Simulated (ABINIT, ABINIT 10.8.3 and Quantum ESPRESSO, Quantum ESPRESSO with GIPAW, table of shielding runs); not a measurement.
# Shieldings in CsH in space group Pm-3m from a nuclear dipole's orbital moment

Aim: the absolute shielding of each site of CsH in space group Pm-3m by linear response (GIPAW) and by the converse method, at several levels.

Calculated with ABINIT 10.8.3 and Quantum ESPRESSO with GIPAW; DFT, plane-wave PAW; levels as the steps name them.

Report form: the programs' logs are mostly left out.

## (1) Set-up

It takes space group Pm-3m (No. 221, cubic). The conventional cell has a = 3.818 Å, b = 3.818 Å, c = 3.818 Å, α = 90.00°, β = 90.00°, γ = 90.00°. Nearest to Cs lie 8 H at 3.31 Å. Nearest to H lie 8 Cs at 3.31 Å. Farther neighbours are not listed.

## (2) GIPAW: ground state

The first road is linear response to a uniform field, which keeps the symmetry and yields every site at once.

A patched development version of Quantum ESPRESSO; PAW files made with ld1.x from the pslibrary 1.0.0 recipes.

Contents of scf.in:

```
&control
  calculation = 'scf'
  prefix = 'x'
  outdir = './tmp/'
  pseudo_dir = './'
/
&system
  ibrav = 0
  nat = 2
  ntyp = 2
  ecutwfc = 55
  ecutrho = 330
  nbnd = 7
/
&electrons
  conv_thr = 1.0d-10
  mixing_beta = 0.7
  electron_maxstep = 100
/
ATOMIC_SPECIES
  Cs 132.905 Cs.pbe-spnd-kjpaw_psl.1.0.0-gipaw.UPF
  H 1.008 H.pbe-kjpaw_psl.1.0.0-gipaw.UPF
CELL_PARAMETERS angstrom
  3.81840854 0.00000000 0.00000000
  0.00000000 3.81840854 0.00000000
  0.00000000 0.00000000 3.81840854
ATOMIC_POSITIONS crystal
  Cs 0.00000000 0.00000000 0.00000000
  H 0.50000000 0.50000000 0.50000000
K_POINTS automatic
  7 7 7 0 0 0
```

The run is started by

```bash
mpirun -np 8 pw.x -nk 8 -in scf.in > scf.out
```

It took 3.5 s on 8 MPI ranks of Arm Neoverse V2, shared host; peak memory 0.66 GiB; 27 s of CPU time.

## (3) GIPAW: response

Contents of nmr.in:

```
&inputgipaw
  job = 'nmr'
  prefix = 'x'
  tmp_dir = './tmp/'
  restart_mode = 'from_scratch'
  verbosity = 'low'
  q_gipaw = 0.01
  spline_ps = .true.
  conv_threshold = 1.0d-11
  use_nmr_macroscopic_shape = .false.
  pawproj(1) = .true.
  pawproj(2) = .true.
/
```

The run is started by

```bash
mpirun -np 8 gipaw.x -in nmr.in > nmr.out
```

It took 16 s on 8 MPI ranks; peak memory 0.45 GiB; 2 min of CPU time.

## (4) Converse method: dipole on Cs1; PBE, zora 0, 32 Ha, 6×6×6 (shifted)

A nuclear dipole of one atomic unit is put on one atom. The ground state with the dipole is followed by the k-derivatives of the wave functions, and the induced orbital moment, with its sign turned, is the shielding tensor applied to the dipole's direction; the site's symmetry gives the rest. The dipole breaks time reversal, so the whole zone is sampled. JTH 2.0 datasets hold the cores' Lamb term.

Contents of run.abi:

```
ndtset 2
acell 3*1.0 Angstrom
rprim
  3.81840854 0.00000000 0.00000000
  0.00000000 3.81840854 0.00000000
  0.00000000 0.00000000 3.81840854
natom 2
ntypat 2
znucl 55 1
typat 1 2
xred
  0.00000000 0.00000000 0.00000000
  0.50000000 0.50000000 0.50000000
pseudos "Cs_PBE_JTH.xml, H_PBE_JTH.xml"
ecut 32
pawecutdg 64
pawovlp -1
kptopt 3
ngkpt 6 6 6
nshiftk 1
shiftk 0.5 0.5 0.5
nband 5
occopt 1
nsym 1
symmorphi 0
istwfk *1
chkprim 0
chksymbreak 0
chksymtnons 0
optforces 0
optstress 0
pawcpxocc 2
usexcnhat 0
paral_atom 0
paral_kgb 0
prtden 0
prteig 0
prtebands 0
prtgsr 0
natnd 1
iatnd 1
atndlist 1 0 0
tolvrs1 1d-11
nstep1 50
rfddk2 1
rfdir2 1 1 1
iscf2 -3
getwfk2 -1
orbmag2 2
tolwfr2 1d-18
nstep2 30
prtwf2 0
```

The run is started by

```bash
abinit run.abi > log
```

Along the dipole the shielding is 5467.3 ppm. The Chern vector, which should vanish, has length 2.0e-07.

## (5) Converse method: dipole on Cs1; PBE, zora 0, 32 Ha, 4×4×4 (shifted)

Against the first converse run the mesh is changed, to see how fast the orbital moment converges.

run.abi, as its differences from that of step 4:

```diff
@@ -18,3 +18,3 @@
 kptopt 3
-ngkpt 6 6 6
+ngkpt 4 4 4
 nshiftk 1
```

The run is started by

```bash
abinit run.abi > log
```

Along the dipole the shielding is 5503.6 ppm. The Chern vector, which should vanish, has length 2.4e-06. In mesh series on salts like this, lengths over 2.5e-7 went with errors from several ppm on light ions to many hundreds on heavy ones, so the run counts as not converged.

## (6) Converse method: dipole on Cs1; LDA, zora 0, 32 Ha, 4×4×4 (shifted)

Against the PBE run at zora 0 on the same mesh, the functional is changed.

run.abi, as its differences from that of step 5:

```diff
@@ -13,3 +13,3 @@
   0.50000000 0.50000000 0.50000000
-pseudos "Cs_PBE_JTH.xml, H_PBE_JTH.xml"
+pseudos "Cs_LDA_JTH.xml, H_LDA_JTH.xml"
 ecut 32
```

The run is started by

```bash
abinit run.abi > log
```

Along the dipole the shielding is 5457.7 ppm. The Chern vector, which should vanish, has length 3.7e-06. In mesh series on salts like this, lengths over 2.5e-7 went with errors from several ppm on light ions to many hundreds on heavy ones, so the run counts as not converged.

## (7) Cost against result

The runs with the dipole on the other atom differ from those above in iatnd alone.

```csv
level,dipole on,shielding along it (ppm),Chern vector
"PBE, zora 0, 32 Ha, 6×6×6 (shifted)",Cs1,5467.3,2.0e-07
"PBE, zora 0, 32 Ha, 6×6×6 (shifted)",H2,18.5,2.2e-09
"PBE, zora 0, 32 Ha, 4×4×4 (shifted)",Cs1,5503.6,2.4e-06
"PBE, zora 0, 32 Ha, 4×4×4 (shifted)",H2,18.7,1.2e-08
"LDA, zora 0, 32 Ha, 4×4×4 (shifted)",Cs1,5457.7,3.7e-06
"LDA, zora 0, 32 Ha, 4×4×4 (shifted)",H2,17.9,1.8e-08
```

Isotropic shieldings in ppm, all without the macroscopic shape term. Core time is summed over the runs of a row, on shared hosts.

```csv
method,functional,relativity,cutoff,mesh,core time,σ Cs1,σ H2
GIPAW,PBE,scalar,55 Ry,7×7×7,2.5 min,5477.2,18.1
converse,PBE,zora 0,32 Ha,"6×6×6, shifted",–,5467.3,18.5
converse (too coarse for a site),PBE,zora 0,32 Ha,"4×4×4, shifted",–,5503.6,18.7
converse (too coarse for a site),LDA,zora 0,32 Ha,"4×4×4, shifted",–,5457.7,17.9
```

## (8) Results

```
σ_iso of 133Cs (Cs1), GIPAW            : 5477.2 ppm
σ_iso of 133Cs (Cs1), converse, zora 0 : 5467.3 ppm
σ_iso of 1H (H2), GIPAW                : 18.1 ppm
σ_iso of 1H (H2), converse, zora 0     : 18.5 ppm
```

Without spin-orbit coupling the converse values lie -9.9 ppm (Cs1) and +0.4 ppm (H2) from GIPAW's. From mesh 4×4×4, shifted to 6×6×6, shifted the converse values move by -36.3 ppm (Cs1) and -0.2 ppm (H2). LDA in place of PBE moves Cs1 by -45.9 ppm and H2 by -0.8 ppm. The mesh is too coarse for a site at least, so part of that may be mesh error. GIPAW's log warns of levels that differ between two diagonalisations, on empty bands alone, which the response doesn't use. This build of gipaw.x prints that it isn't audited and that its numbers are no references by themselves. No run here holds spin-orbit coupling, which is large on these heavy atoms and reaches their neighbours. GIPAW's mesh and the cutoffs were not varied. Atoms are fixed at the given structure, with no thermal motion. The shape term of a sphere, left out, would add about 7 ppm to every shielding, by GIPAW's valence susceptibility. This structure type isn't the form of CsH at ambient conditions.

[Logs are printed without paths, hosts, clocks, repeated set-up lines and the standing remarks that a program may print on its own settings, such as how far it seeks lower states.]

[Hosts, paths, dates, database ids (printed as entryN), source tags and the programs' standing remarks are cut or masked in the printed files.]

[This study's Quantum ESPRESSO runs used a patched development version (8.0dev).]
